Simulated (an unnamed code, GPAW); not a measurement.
# Optical response of a layer of InGaSeS (model structure)

Aim: how much light one layer of InGaSeS (model structure) absorbs, and at which energies. The structure is a model built here, which may or may not match a known phase. The cell is first relaxed with the unnamed code.

Method: DFT, PBE, plane-wave PAW (GPAW data sets), scalar-relativistic, RPA, optical limit, in GPAW 26.7.0.

Most raw output is cut from this account.

**1. The starting structure**

The cell holds 4 atoms: 1 In, 1 Se, 1 Ga and 1 S. Its edges and angles: a = 3.870 Å, b = 3.870 Å, c = 33.588 Å, α = 90.0°, β = 90.0°, γ = 120.0°. The Ga of the upper face replaced by In in a single layer of Ga2SeS. Vacuum lies along c. The height across the vacuum is the one that the program set for its solve, not the one typed.

**2. Relaxation**

The structure was built or cut out here, so it is relaxed before any spectrum is computed.

This step: DFT, PBE, plane-wave PAW, default files, scalar-relativistic, relaxation (unnamed code).

Contents of input.yaml:

```yaml
crystal:
  lattice:
    - [3.8702426644, 0.0, 0.0]
    - [-1.9351213322, 3.3517284662, 0.0]
    - [0.0, 0.0, 20.71316188]
  atoms:
    - { symbol: In, position: [0.6666666667, 0.3333333333, 0.56640308] }
    - { symbol: Se, position: [0.0, 0.0, 0.38186133] }
    - { symbol: Ga, position: [0.6666666667, 0.3333333333, 0.44242972] }
    - { symbol: S, position: [0.0, 0.0, 0.61813867] }
  periodic: [true, true, false]
kpoints:
  mp_grid: { grid: [7, 7, 1] }
scf:
  occupations: { method: fermi_dirac, width: 0.05 }
hamiltonian:
  xc: pbe
output:
  forces: true
  stress: true
relax:
  f_tol: 0.02
  max_steps: 50
  cell: {}
```

The run is started by

```console
> dft run input.yaml --threads 1 --pin off --max-ram 4096MiB --backend cpu --events-out ev --progress --plain --runs-dir out
```

Elapsed: 47 s, on 1 thread of Arm Neoverse V2, shared host; peak memory 0.57 GiB.

With the open boundary the program solves in a cell lengthened to 33.6 Å along the normal; volumes below are of that cell.

Relaxation path:

```csv
step,energy less that of the first step (eV),largest force component (eV/Å),volume (Å³)
1,0.0000,1.2288,435.70
2,-0.0883,0.6547,437.58
3,-0.1161,0.0361,435.72
4,-0.1163,0.0067,435.21
5*,-0.1163,0.0066,435.21
```

Relaxation steps marked * repeat the geometry before them on a plane-wave basis chosen anew for their cell, so energy and pressure can jump there.

Forces are held to the 6 operations that the run works with; a distortion that breaks them can't arise in this run.

```csv
cell as run,before,after,change
a (Å),3.870,3.868,-0.1 %
b (Å),3.870,3.868,-0.1 %
```

The atoms that moved most (Å, along periodic axes as changes of fractional coordinates times the final cell, across vacuum about the mean position):

```csv
atom,dx,dy,dz,length
S4,0.000,0.000,0.117,0.117
Ga3,0.000,0.000,-0.100,0.100
In1,0.000,0.000,-0.015,0.015
```

Final coordinates:

```
In Se Ga S
1.0
     3.86805    0.00000    0.00000
    -1.93403    3.34983    0.00000
     0.00000    0.00000   33.58810
In Se Ga S
1 1 1 1
Direct
  0.66667 0.33333 0.34885
  0.00000 0.00000 0.23543
  0.66667 0.33333 0.26987
  0.00000 0.00000 0.38466
```

The relaxation ends with a largest force component of 0.0066 eV/Å.

**3. Ground state**

First the ground state: is it a metal or has it a gap?

This step: DFT, PBE, plane-wave PAW (GPAW data sets), scalar-relativistic, ground state (GPAW 26.7.0).

The cell differs from the one that the last finished run ended in (c 33.588 → 20.713 Å).

Contents of gs.py:

```python
from ase import Atoms
from ase.dft.bandgap import bandgap
from gpaw import GPAW, PW, FermiDirac

atoms = Atoms(['In', 'Se', 'Ga', 'S'],
              cell=[[3.868054306688, -0.000000000029, 0.000000000000],
                    [-1.934027153319, 3.349833292824, 0.000000000000],
                    [0.000000000000, 0.000000000000, 20.713161880000]],
              scaled_positions=[[0.666666666667, 0.333333333333, 0.562924676900],
                                [0.000000000000, 0.000000000000, 0.379001225500],
                                [0.666666666667, 0.333333333333, 0.434850391500],
                                [0.000000000000, 0.000000000000, 0.620998774500]],
              pbc=[True, True, False])
atoms.calc = GPAW(mode=PW(500), xc='PBE', kpts={'size': (7, 7, 1), 'gamma': True},
                  occupations=FermiDirac(0.05), maxiter=150, txt='gs.txt')
print('energy (eV)', atoms.get_potential_energy())
print('Fermi level (eV)', atoms.calc.get_fermi_level())
print('valence electrons', atoms.calc.get_number_of_electrons())
print('gap (eV)', bandgap(atoms.calc, output=None)[0])
print('direct gap (eV)', bandgap(atoms.calc, direct=True, output=None)[0])
atoms.calc.write('gs.gpw')
```

The run is started by

```console
> OMP_NUM_THREADS=1 python gs.py
```

This step gave:

| Item | Value |
| --- | --- |
| energy | -15.50 eV |
| Fermi energy | -1.425 eV |
| gap on the k-mesh | 1.642 eV |
| direct gap on the mesh | 1.730 eV |
| electrons | 28 |

There is a gap, 1.64 eV on this mesh (points off the mesh can give less), so no carriers' term is needed.

**4. Bands for the response**

The response needs many more empty bands than the density does.

This step: DFT, PBE, plane-wave PAW (GPAW data sets), scalar-relativistic, bands at fixed density (GPAW 26.7.0).

Contents of nscf.py:

```python
from ase.dft.bandgap import bandgap
from gpaw import GPAW, FermiDirac

calc = GPAW('gs.gpw').fixed_density(kpts={'size': (24, 24, 1), 'gamma': True}, nbands=66, convergence={'bands': 60},
                                    occupations=FermiDirac(0.001), txt='nscf.txt')
print('gap (eV)', bandgap(calc, output=None)[0])
print('direct gap (eV)', bandgap(calc, direct=True, output=None)[0])
print('top band over the Fermi level (eV)', min(calc.get_eigenvalues(kpt=k)[59] for k in range(len(calc.get_ibz_k_points()))) - calc.get_fermi_level())
calc.write('full.gpw', mode='all')
```

The run is started by

```console
> OMP_NUM_THREADS=1 python nscf.py
```

This step gave:

* gap on the k-mesh: 1.639 eV

**5. Dielectric function, RPA**

Transitions between filled and empty bands, summed over the zone, give the optical response, so mesh, band count and broadening shape it.

The induced potential is part of this response.

This step: DFT, PBE, plane-wave PAW (GPAW data sets), scalar-relativistic, RPA, optical limit (GPAW 26.7.0).

Contents of df.py:

```python
from gpaw.response.df import DielectricFunction

df = DielectricFunction('full.gpw', frequencies={'type': 'nonlinear', 'domega0': 0.03, 'omega2': 8},
                        ecut=30,
                        eta=0.05,
                        nbands=60,
                        truncation='2D',
                        txt='df.txt')
for direction in ['x', 'z']:
    df.get_polarizability(xc='RPA', direction=direction, filename=f'df_{direction}.csv')
```

The run is started by

```console
> OMP_NUM_THREADS=1 python df.py
```

This step gave:

- static polarisability along x: 3.940 Å

The absorbance of the free sheet, E ∥ x has structure finer than the step of the table below, so its rows give means over 0.5 eV, whole bins alone (the curve runs from 0 to 17.7 eV). Peaks (eV: height): 3.89: 19.2, 4.16: 18.9, 4.75: 22.4, 6.60: 15.2.

Sum at mesh points, not converged in k; values under the direct gap are tails of Lorentzian lines. Absorbance of the free sheet, E ∥ x against photon energy; means over each step:

photon energy (eV), absorbance of the free sheet, E ∥ x (%) and a bar:
```
      0.5        0.0 
      1.0        0.0 
      1.5        0.1 
      2.0        0.3 
      2.5        2.8 ####
      3.0        4.7 #######
      3.5        7.5 ############
      4.0       17.2 ###########################
      4.5       19.1 ##############################
      5.0       16.3 ##########################
      5.5       12.8 ####################
      6.0       11.5 ##################
      6.5       14.4 #######################
      7.0       13.4 #####################
      7.5       11.6 ##################
      8.0        8.7 ##############
      8.5        7.9 ############
      9.0        6.1 ##########
      9.5        6.7 ###########
     10.0        6.8 ###########
     10.5        6.4 ##########
     11.0        5.4 #########
     11.5        5.3 ########
     12.0        4.7 #######
     12.5        3.4 #####
     13.0        3.0 #####
     13.5        2.7 ####
     14.0        2.6 ####
     14.5        2.7 ####
     15.0        2.6 ####
     15.5        3.1 #####
     16.0        3.1 #####
     16.5        3.0 #####
     17.0        3.0 #####
```

The Im polarisability per area has structure finer than the step of the table below, so its rows give means over 0.5 eV, whole bins alone (the curve runs from 0 to 17.7 eV). Peaks (eV: height): E ∥ x 3.89: 9.75, 4.16: 8.96, 4.52: 10.1, 4.75: 9.78, 6.44: 4.36; E ∥ z 9.96: 0.383, 11.79: 0.731, 14.59: 1.35.

Sum at mesh points, not converged in k; values under the direct gap are tails of Lorentzian lines. Im polarisability per area against photon energy; means over each step:

```csv
photon energy (eV),E ∥ x (Å),E ∥ z (Å)
0.5,0.0112,2.5e-4
1.0,0.0259,5.7e-4
1.5,0.0532,0.00205
2.0,0.209,0.0124
2.5,1.82,0.0179
3.0,2.59,0.0286
3.5,3.69,0.0258
4.0,8.32,0.0305
4.5,8.40,0.0561
5.0,6.28,0.0900
5.5,4.23,0.0713
6.0,3.42,0.0924
6.5,4.08,0.142
7.0,3.51,0.0791
7.5,2.77,0.0713
8.0,1.87,0.114
8.5,1.61,0.160
9.0,1.14,0.212
9.5,1.20,0.319
10.0,1.16,0.326
10.5,1.03,0.227
11.0,0.821,0.291
11.5,0.771,0.548
12.0,0.647,0.590
12.5,0.443,0.620
13.0,0.378,0.762
13.5,0.326,0.909
14.0,0.304,1.15
14.5,0.303,1.26
15.0,0.284,0.992
15.5,0.323,0.883
16.0,0.311,0.773
16.5,0.295,0.835
17.0,0.282,0.779
```

**6. Summary of results**

```
static polarisability along x : 3.94 Å
```

What this shows: At this level (PBE, RPA) the InGaSeS sheet has a static in-plane polarisability of 3.94 Å and absorbs 1.1 % of green light at normal incidence. On the mesh the gap is 1.64 eV and the least direct gap 1.73 eV, so on this mesh the band edges lie at different points. Excitons and phonon-assisted transitions are missing; PBE gaps are as a rule too small, which pulls the onset down and the polarisability up. Spin-orbit coupling is left out although heavy atoms are present. The curves end at 18 eV, about where the summed bands run out. GPAW gives the polarisability directly, with the Coulomb interaction cut off across the sheet. The sum runs over mesh points 0.08 Å⁻¹ apart with no interpolation, so peaks are partly noise of the mesh and static values carry its error.

[Machine, clock and banner lines and Python warnings are left out of the logs.]

[Logs are printed without paths, hosts, clocks, repeated set-up lines and the standing remarks that a program may print on its own settings, such as how far it seeks lower states.]

[Hosts, paths, dates, database ids (printed as entryN), source tags and the programs' standing remarks are cut or masked in the printed files.]
